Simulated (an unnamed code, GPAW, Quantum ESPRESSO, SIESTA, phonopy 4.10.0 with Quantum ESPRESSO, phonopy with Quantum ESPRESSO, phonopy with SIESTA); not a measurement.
# Re (Rhenium): zone-centre modes from displaced atoms

Wanted: relaxed cell and Γ modes of Re (Rhenium), from more than one program.

Program: Quantum ESPRESSO 7.5. Level of theory: DFT PBE, scalar-relativistic, plane waves, PseudoDojo norm-conserving pseudopotentials (first level). Results are calculated unless marked as measured.

## (1) The starting structure

It takes space group P6_3/mmc (No. 194, hexagonal). Conventional cell: a = 2.761 Å, b = 2.761 Å, c = 4.458 Å, α = 90.00°, β = 90.00°, γ = 120.00°. Re has 12 Re at 2.74 to 2.76 Å nearest.

## (2) A probe with smearing

A cheap run with smearing and empty bands tells whether the crystal has a gap, which sets the smearing width and the k meshes later on.

This step: DFT PBE, scalar-relativistic, plane waves, PAW; PAW set soft_1 (unnamed code).

Contents of input.yaml:

```yaml
crystal:
  lattice:
    - [2.7608, 0.0, 0.0]
    - [-1.3804, 2.39092293, 0.0]
    - [0.0, 0.0, 4.4582]
  atoms:
    - { symbol: Re, position: [0.33333333, 0.66666667, 0.25] }
    - { symbol: Re, position: [0.66666667, 0.33333333, 0.75] }
kpoints:
  mp_grid: { grid: [9, 9, 4] }
hamiltonian:
  xc: pbe
  pseudopotentials: { kind: paw, paw: { folder: soft_1 } }
scf:
  occupations: { method: gaussian, width: 0.1 }
output:
  forces: true
  stress: true
  eigenvalues: true
```

Launch:

```
> dft run input.yaml --threads 4 --pin off --max-ram 9216MiB --backend cpu --events-out ev --progress --plain --runs-dir out
```

Numbers of over 12 decimals in the logs are rounded to 6 here.

Output:

```text
Engine: dft, aarch64-unknown-linux-gnu
Pseudopotentials: kind: paw
Pseudopotential: Re, paw, valence charge 15, recommended cutoff 420 eV (normal), soft_1/Re.paw
Functional definition: PBE
  parameter kappa = 0.804
  parameter beta = 0.066725
  exchange = pbe_x(kappa = kappa, mu = beta*pi^2/3)
  correlation = pbe_c(beta = beta)
Crystal: 2 atoms, lattice volume = 29.428 Å³
Basis set: ecut = 420 eV, 573 PW (Γ), exchange–correlation on 40×40×60 points (8 copies of the dense FFT grid, shifted against one another)
Bands: 19, of which v1, the nominal top of the filled ones, is band 15 counted from 1 (14 counted from 0)
Symmetry: 24 space group operations
Space group: P63/mmc (ITA 194), of the structure as read, at distance tolerance 3.1e-5 Å
k-points: 36 of 324
Non-local potential: Re, projectors of the file, l = 0: 3, l = 1: 2, l = 2: 2, l = 3: 1
[...]
E_ewald      = -3818.595203
  E_smearing   = -0.008523  (= −TS)
  E_closure    = 0.000000  (closes the sum)
  Σ components = -21738.589627   (vs F -21738.589627, Δ=0.00e0)
--- Forces (eV/Å), atoms counted from 1 ---
  atom   1  Re     0.00000000     0.00000000     0.00000000
  atom   2  Re     0.00000000    -0.00000000     0.00000000
  max |Σ_I F_I| component: 9.25e-18 eV/Å
--- Stress (GPa, compression-positive) ---
        5.932347       0.000000       0.000000
       -0.000000       5.932347       0.000000
        0.000000       0.000000       5.777315
  P = ⅓ Tr σ = 5.8807 GPa (58.807 kbar)
--- Band table (eV; the first three rows and the last of 36) ---
  k-point 0: bands = [... 11 lower, 22.4636, 22.4672, 23.3033, 23.3033, 24.2369, 24.2369, 24.6501, 27.4207]
  k-point 1: bands = [... 11 lower, 22.2431, 22.2431, 22.9029, 22.9029, 23.0263, 25.1214, 25.1214, 27.4066]
  k-point 2: bands = [... 11 lower, 21.6588, 22.3364, 22.3364, 22.3364, 22.3364, 26.6108, 26.6108, 26.6108]
  k-point 35: bands = [... 11 lower, 20.3103, 21.8941, 21.8941, 24.1061, 24.1061, 27.4092, 27.4092, 33.5910]
[key lines of the parts left out:]
SCF converged after 6 iterations
Free energy (F): -21738.589627 eV
Fermi energy:    24.064261 eV
```

Run time: 0.93 s. Hardware: 4 threads of Arm Neoverse V1, shared host; peak memory 0.27 GiB.

Worked out from the results:

```yaml
pressure: 5.881 GPa
volume_per_atom: 14.71 Å³
gap_on_the_k_mesh: 0 eV
```

No gap opens on this mesh, so smearing is kept; the start stands at 5.9 GPa.

## (3) Relaxing the cell, Quantum ESPRESSO PBE

A level has its own equilibrium cell, which is sought here; levels that aren't relaxed below take the first one's cell. Plane waves with PseudoDojo NC potentials: the basis doesn't move with the atoms and converges with the cutoff.

This step: DFT PBE, scalar-relativistic, plane waves, PseudoDojo norm-conserving pseudopotentials (Quantum ESPRESSO 7.5).

Contents of relax.py:

```python
import os
import numpy as np
from ase.io import read, write
from ase.calculators.espresso import Espresso, EspressoProfile
from ase.constraints import FixSymmetry
from ase.optimize import BFGS
from ase.filters import FrechetCellFilter

def calculator(label):
    return Espresso(profile=EspressoProfile(command='mpirun -n 4 pw.x -nk 4', pseudo_dir=os.path.abspath('pseudo')), directory=label,
                    pseudopotentials={'Re': 'Re.upf'}, kpts=(18, 18, 10),
                    input_data=dict(ecutwfc=75.0, ecutrho=300.0, occupations='smearing', smearing='fd', degauss=0.00735, conv_thr=1e-10,
                                    mixing_beta=0.7, electron_maxstep=200, tprnfor=True, tstress=True))

atoms = read('POSCAR')
atoms.set_constraint(FixSymmetry(atoms, symprec=1e-3))
atoms.calc = calculator('relax')
opt = BFGS(FrechetCellFilter(atoms), trajectory='relax.traj')
if not opt.run(fmax=0.002, steps=80):
    raise RuntimeError('relaxation not converged')
print('cell', atoms.cell.cellpar().round(4), 'volume per atom', round(atoms.get_volume() / len(atoms), 4))
```

Contents of POSCAR:

```
Re
 1.0000000000000000
     2.7608000000000001    0.0000000000000000    0.0000000000000000
    -1.3804000000000001    2.3909229299999999    0.0000000000000000
     0.0000000000000000    0.0000000000000000    4.4581999999999997
 Re 
   2
Direct
  0.3333333300000000  0.6666666700000000  0.2500000000000000
  0.6666666700000000  0.3333333300000000  0.7500000000000000
```

Launch:

```
> python relax.py
```

Output:

```text
[clock times left out]
Step          Energy          fmax
BFGS:    0    -4723.586133        0.551752
BFGS:    1    -4723.594271        0.143142
BFGS:    2    -4723.594878        0.005901
BFGS:    3    -4723.594880        0.004900
BFGS:    4    -4723.594880        0.002443
BFGS:    5    -4723.594881        0.000535
cell [  2.7758   2.7758   4.4802  90.      90.     120.    ] volume per atom 14.948
```

Relaxation path:

| step | energy less that of the first step (eV) | volume (Å³) |
| --- | --- | --- |
| 1 | 0.0000 | 29.43 |
| 2 | -0.0081 | 29.77 |
| 3 | -0.0087 | 29.89 |
| 4 | -0.0087 | 29.90 |
| 5 | -0.0087 | 29.90 |
| 6 | -0.0087 | 29.90 |

| conventional cell, symmetrised | before | after | change |
| --- | --- | --- | --- |
| a (Å) | 2.761 | 2.776 | +0.5 % |
| b (Å) | 2.761 | 2.776 | +0.5 % |
| c (Å) | 4.458 | 4.480 | +0.5 % |
| volume (Å³/atom) | 14.71 | 14.95 | +1.6 % |

The relaxed structure:

```
Re
1.0
     2.77581    0.00000    0.00000
    -1.38791    2.40393    0.00000
     0.00000    0.00000    4.48025
Re
2
Direct
  0.33333 0.66667 0.25000
  0.66667 0.33333 0.75000
```

Worked out from the results:

```
volume per atom : 14.95 Å³
```

The cutoff is raised for this step, since the stress converges more slowly than the forces and a low one would shrink the cell.

## (4) Forces on displaced atoms, Quantum ESPRESSO PBE (own cell)

At the zone centre all cells move alike, so single atoms of the unit cell are moved, by 0.03 Å along the few directions that symmetry leaves unlike.

Contents of forces.py:

```python
import os
import numpy as np
from ase.io import read, write
from ase.calculators.espresso import Espresso, EspressoProfile
from glob import glob

def calculator(label):
    return Espresso(profile=EspressoProfile(command='mpirun -n 4 pw.x -nk 4', pseudo_dir=os.path.abspath('pseudo')), directory=label,
                    pseudopotentials={'Re': 'Re.upf'}, kpts=(18, 18, 10),
                    input_data=dict(ecutwfc=60.0, ecutrho=240.0, occupations='smearing', smearing='fd', degauss=0.00735, conv_thr=1e-10,
                                    mixing_beta=0.7, electron_maxstep=200, tprnfor=True, tstress=False))

forces = []
for name in sorted(glob('POSCAR-*')):
    atoms = read(name, format='vasp')
    atoms.calc = calculator(name.replace('POSCAR', 'disp'))
    forces.append(atoms.get_forces())
    print(name, 'energy', round(atoms.get_potential_energy(), 6), 'eV  largest force', round(float(abs(forces[-1]).max()), 5), 'eV/A', flush=True)
np.save('forces.npy', np.array(forces))
```

Contents of POSCAR:

```
Re
 1.0000000000000000
     2.7758144077418865    0.0000000000000000    0.0000000000000000
    -1.3879072038709432    2.4039257932953295    0.0000000000000000
     0.0000000000000000    0.0000000000000000    4.4802473000000003
 Re 
   2
Direct
  0.3333333333333333  0.6666666666666666  0.2500000000000000
  0.6666666666666666  0.3333333333333333  0.7500000000000000
```

Contents of displace.py:

```python
import phonopy
from phonopy.interface.calculator import read_crystal_structure, write_supercells_with_displacements

cell, info = read_crystal_structure('POSCAR', interface_mode='vasp')
ph = phonopy.Phonopy(cell, supercell_matrix=[1, 1, 1], primitive_matrix='P')
ph.generate_displacements(distance=0.03)
write_supercells_with_displacements('vasp', ph.supercell, ph.supercells_with_displacements)
ph.save('phonopy_disp.yaml')
print(len(ph.supercells_with_displacements), 'displaced supercells of', len(ph.supercell), 'atoms')
```

Launch:

```
> python displace.py
> python forces.py
```

Output:

```text
POSCAR-001 energy -4723.588075 eV  largest force 0.08846 eV/A
```

The largest force component is 0.088 eV/Å.

## (5) Force constants by phonopy, Quantum ESPRESSO PBE (own cell)

Forces over shifts give the constants, symmetry fills in the rest, and the drift of the forces is removed so that the acoustic modes vanish at Γ.

Contents of phonons.py:

```python
import numpy as np
import phonopy

ph = phonopy.load('phonopy_disp.yaml', produce_fc=False, is_nac=False)
f = np.load('forces.npy')
ph.forces = f - f.mean(axis=1, keepdims=True)
ph.produce_force_constants()
ph.symmetrize_force_constants()
ph.run_qpoints([[0, 0, 0]])
print('THz', np.round(ph.qpoints.frequencies[0], 3))
ph.set_irreps([0, 0, 0], degeneracy_tolerance=0.05)
ph.show_irreps()
```

Launch:

```
> python phonons.py
```

Output:

```text
THz [-0.     0.     0.     3.018  3.451  3.451]

-------------------------------
  Irreducible representations
-------------------------------
q-point: [0. 0. 0.]
Point group: 6/mmm
Point group at q-point: 6/mmm

Original rotation matrices:

     1         2         3         4         5         6
 --------  --------  --------  --------  --------  --------
  1  0  0  -1  0  0   1 -1  0  -1  1  0   0 -1  0   0  1  0
  0  1  0   0 -1  0   1  0  0  -1  0  0   1 -1  0  -1  1  0
  0  0  1   0  0 -1   0  0  1   0  0 -1   0  0  1   0  0 -1

     7         8         9        10        11        12
 --------  --------  --------  --------  --------  --------
 -1  0  0   1  0  0  -1  1  0   1 -1  0   0  1  0   0 -1  0
  0 -1  0   0  1  0  -1  0  0   1  0  0  -1  1  0   1 -1  0
  0  0  1   0  0 -1   0  0  1   0  0 -1   0  0  1   0  0 -1

    13        14        15        16        17        18
 --------  --------  --------  --------  --------  --------
  0 -1  0   0  1  0  -1  0  0   1  0  0  -1  1  0   1 -1  0
 -1  0  0   1  0  0  -1  1  0   1 -1  0   0  1  0   0 -1  0
  0  0 -1   0  0  1   0  0 -1   0  0  1   0  0 -1   0  0  1

    19        20        21        22        23        24
 --------  --------  --------  --------  --------  --------
  0  1  0   0 -1  0   1  0  0  -1  0  0   1 -1  0  -1  1  0
  1  0  0  -1  0  0   1 -1  0  -1  1  0   0 -1  0   0  1  0
  0  0 -1   0  0  1   0  0 -1   0  0  1   0  0 -1   0  0  1

Transformation matrix:

 1.000 -0.000  0.000
 0.000  1.000  0.000
 0.000  0.000  1.000

Rotation matrices after transformation matrix:

     E         i        C6        S3        C3        S6
 --------  --------  --------  --------  --------  --------
  1  0  0  -1  0  0   1 -1  0  -1  1  0   0 -1  0   0  1  0
  0  1  0   0 -1  0   1  0  0  -1  0  0   1 -1  0  -1  1  0
  0  0  1   0  0 -1   0  0  1   0  0 -1   0  0  1   0  0 -1

    C2        sgh       C3        S6        C6        S3
 --------  --------  --------  --------  --------  --------
 -1  0  0   1  0  0  -1  1  0   1 -1  0   0  1  0   0 -1  0
  0 -1  0   0  1  0  -1  0  0   1  0  0  -1  1  0   1 -1  0
  0  0  1   0  0 -1   0  0  1   0  0 -1   0  0  1   0  0 -1

   C2''       sgv       C2'       sgd      C2''       sgv
 --------  --------  --------  --------  --------  --------
  0 -1  0   0  1  0  -1  0  0   1  0  0  -1  1  0   1 -1  0
 -1  0  0   1  0  0  -1  1  0   1 -1  0   0  1  0   0 -1  0
  0  0 -1   0  0  1   0  0 -1   0  0  1   0  0 -1   0  0  1

    C2'       sgd      C2''       sgv       C2'       sgd
 --------  --------  --------  --------  --------  --------
  0  1  0   0 -1  0   1  0  0  -1  0  0   1 -1  0  -1  1  0
  1  0  0  -1  0  0   1 -1  0  -1  1  0   0 -1  0   0  1  0
  0  0 -1   0  0  1   0  0 -1   0  0  1   0  0 -1   0  0  1

Character table:

  1 (   0.000): Not found. Try adjusting tolerance value in IRREPS.
    ( 3,   0.0) ( 3, 180.0) ( 2,   0.0) ( 2, 180.0) ( 0,   0.0) ( 0,   0.0)
    ( 1, 180.0) ( 1,   0.0) ( 0,   0.0) ( 0,   0.0) ( 2,   0.0) ( 2, 180.0)
    ( 1, 180.0) ( 1,   0.0) ( 1, 180.0) ( 1,   0.0) ( 1, 180.0) ( 1,   0.0)
    ( 1, 180.0) ( 1,   0.0) ( 1, 180.0) ( 1,   0.0) ( 1, 180.0) ( 1,   0.0)

  4 (   3.018): B1g
    ( 1,   0.0) ( 1,   0.0) ( 1, 180.0) ( 1, 180.0) ( 1,   0.0) ( 1,   0.0)
    ( 1, 180.0) ( 1, 180.0) ( 1,   0.0) ( 1,   0.0) ( 1, 180.0) ( 1, 180.0)
    ( 1, 180.0) ( 1, 180.0) ( 1,   0.0) ( 1,   0.0) ( 1, 180.0) ( 1, 180.0)
    ( 1,   0.0) ( 1,   0.0) ( 1, 180.0) ( 1, 180.0) ( 1,   0.0) ( 1,   0.0)

  5 (   3.451): E2g
    ( 2,   0.0) ( 2,   0.0) ( 1, 180.0) ( 1, 180.0) ( 1, 180.0) ( 1, 180.0)
    ( 2,   0.0) ( 2,   0.0) ( 1, 180.0) ( 1, 180.0) ( 1, 180.0) ( 1, 180.0)
    ( 0,   0.0) ( 0,   0.0) ( 0,   0.0) ( 0,   0.0) ( 0,   0.0) ( 0,   0.0)
    ( 0,   0.0) ( 0,   0.0) ( 0,   0.0) ( 0,   0.0) ( 0,   0.0) ( 0,   0.0)
```

Numbers from this step:

```
highest optical zone-centre mode (no LO-TO term) : 115.1 cm⁻¹
lowest optical zone-centre mode                  : 100.7 cm⁻¹
```

No LO-TO term; unit eigenvectors of the mass-weighted matrix. Modes at Γ:

```csv
mode,frequency (cm⁻¹)
1,0.0
2,0.0
3,0.0
4,100.7
5,115.1
6,115.1
```

Displacements in mode 4 (100.7 cm⁻¹), the largest set to 1:
```
Re1  0.00  0.00  1.00
Re2  0.00  0.00 -1.00
```

Displacements in mode 5 (115.1 cm⁻¹), the largest set to 1:
```
Re1  0.00  1.00  0.00
Re2  0.00 -1.00  0.00
```

The lowest optical mode at Γ lies at 101 cm⁻¹.

## (6) Displaced cells, SIESTA PBE SZP

Strictly confined atomic orbitals (SZP) keep the basis small; forces then carry an error of the basis and a ripple from the real-space grid.

This step: DFT PBE, numerical atomic orbitals (SZP), PseudoDojo norm-conserving pseudopotentials converted to PSML (SIESTA 5.4.2).

Contents of forces.py:

```python
import os
import numpy as np
from ase.io import read, write
from ase.units import Rydberg
from ase.calculators.siesta import Siesta
from ase.calculators.siesta.parameters import Species
from glob import glob

def calculator(label):
    return Siesta(label='siesta', directory=label, command='mpirun -n 4 siesta < PREFIX.fdf > PREFIX.out', xc='PBE', basis_set='SZP',
                  energy_shift=0.02 * Rydberg, mesh_cutoff=800 * Rydberg, spin='non-polarized', pseudo_path=os.path.abspath('pseudo'), symlink_pseudos=True,
                  species=[Species(symbol=e, basis_set='SZP', pseudopotential=e + '.psml') for e in ['Re']],
                  fdf_arguments={'kgrid.MonkhorstPack': ['18 0 0 0.0', '0 18 0 0.0', '0 0 10 0.0'], 'SCF.DM.Tolerance': 1e-6, 'MaxSCFIterations': 200, 'SCF.MustConverge': True,
                                 'ElectronicTemperature': '0.1 eV', 'SCF.Mixer.Weight': 0.2, 'SCF.Mixer.History': 8, 'Diag.ParallelOverK': True,
                                 'Grid.CellSampling': ['0.5 0.5 0.0', '0.5 0.0 0.5', '0.0 0.5 0.5']})

forces = []
for name in sorted(glob('POSCAR-*')):
    atoms = read(name, format='vasp')
    atoms.calc = calculator(name.replace('POSCAR', 'disp'))
    forces.append(atoms.get_forces())
    print(name, 'energy', round(atoms.get_potential_energy(), 6), 'eV  largest force', round(float(abs(forces[-1]).max()), 5), 'eV/A', flush=True)
np.save('forces.npy', np.array(forces))
```

POSCAR is that of step 4.

displace.py is that of step 4.

Launch:

```
> python displace.py
> python forces.py
```

Output:

```text
POSCAR-001 energy -4719.503643 eV  largest force 0.10636 eV/A
```

Numbers from this step:

* net force left over, by displaced cell: 2.00e-4 eV/Å

The largest force component is 0.11 eV/Å.

(Continued in part 2 of 2.)

[Host names and launcher messages were left out of these logs when they were recorded.]

[Logs are printed without paths, hosts, clocks, repeated set-up lines and the standing remarks that a program may print on its own settings, such as how far it seeks lower states.]

[Hosts, paths, dates, database ids (printed as entryN), source tags and the programs' standing remarks are cut or masked in the printed files.]
